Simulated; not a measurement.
# Bi (R-3m, 2 atoms in the cell): mode 4 Eg against volume, fitted and tested on a withheld row

The database entry behind the starting cell lists a temperature near 78 K, so it need not match the best structure at ambient conditions.

System: Bi (R-3m, 2 atoms in the cell), 2 Bi in the cell. From the study “Bi (R-3m, 2 atoms in the cell): zone-centre modes under pressure”.

Method: DFT PBEsol, scalar-relativistic, plane waves, PAW; PAW set soft_1. Settings shared by all rows: cutoff 420 eV, 12×12×12 k-mesh. These are harmonic frequencies at zero temperature: anharmonic shifts, linewidths and thermal expansion are left out. Spin-orbit coupling is left out, which can matter for the heavy elements here. The PAW files were made for PBE; the program adapts parts of them to the functional of the run, but their partial waves stay those of PBE, an approximation that was not tested in this session. Only the zone centre was solved, so an instability at another wavevector cannot show here.

Each mode is tracked from rest by its pattern, and modes that stay within 0.3 cm⁻¹ of each other stand once; shape and atoms are relaxed in each cell where symmetry leaves them free; all runs use 12×12×12 k points and Methfessel-Paxton smearing of 0.2 eV.

Results; the value marked ? is withheld:

| volume (Å³/atom) | mode 4 Eg (cm⁻¹) |
| --- | --- |
| 30.999 | 50.72 |
| 31.688 | 55.66 |
| 32.377 | 59.31 |
| 33.066 | 61.79 |
| 33.755 | 63.60 |
| 34.099 | 64.41 |
| 34.444 | 65.25 |
| 35.133 | 67.07 |
| 35.822 | 69.20 |
| 36.51 | ? |

**Question.** Choose a law, fit it, and give the withheld mode 4 Eg (volume = 36.51 Å³/atom).

**Law.** A mode obeys ln ω = const − γ ln V where its Grüneisen parameter γ is constant; over this range γ drifts, so a cubic in u = ln(V/34.099) is fitted. In symbols, ln ω = c0 + c1 u + c2 u² + c3 u³, with mode 4 Eg in cm⁻¹.

**Fit.** Least squares on 9 rows gives c0 = 4.1659, c1 = 1.2026, c2 = -1.2858 and c3 = 130.643.

| volume (Å³/atom) | ln ω | computed | fit | computed − fit |
| --- | --- | --- | --- | --- |
| 30.999 | 3.9263 | 50.72 | 50.728 | -0.008 |
| 31.688 | 4.0193 | 55.66 | 55.661 | -0.001 |
| 32.377 | 4.0828 | 59.31 | 59.261 | 0.049 |
| 33.066 | 4.1237 | 61.79 | 61.799 | -0.009 |
| 33.755 | 4.1526 | 63.60 | 63.652 | -0.052 |
| 34.099 | 4.1653 | 64.41 | 64.451 | -0.041 |
| 34.444 | 4.1782 | 65.25 | 65.236 | 0.014 |
| 35.133 | 4.2057 | 67.07 | 66.964 | 0.106 |
| 35.822 | 4.2370 | 69.20 | 69.249 | -0.049 |

At u = 0 the slope gives γ = −c1 = -1.2, and γ changes by −2 c2 = 2.57 per unit of ln V.

**Prediction.** At volume = 36.51 Å³/atom, the fit gives ln ω = 4.2837, so the law predicts 72.509 cm⁻¹. The computed value is 71.90 cm⁻¹, 0.609 below the prediction (0.8 % of it). The row lies beyond the fitted rows, so this is an extrapolation.

So the prediction fails: the law follows the fitted rows but not this one.

Wall times in the study that this comes from, which may hold more runs than are used here (PBEsol, Bi, 2 atoms, k-mesh 12×12×12, cutoff 420 eV), all on 4 threads of Intel Xeon at 2.50GHz (Skylake/Cascade Lake), shared host:

| run | runs | wall time |
| --- | --- | --- |
| cell relaxation | 11 | 42 to 85 s each |
| DFPT phonons | 10 | 2 to 2.3 min each |

[Hosts, paths, dates, database ids (printed as entryN), source tags and the programs' standing remarks are cut or masked in the printed files.]
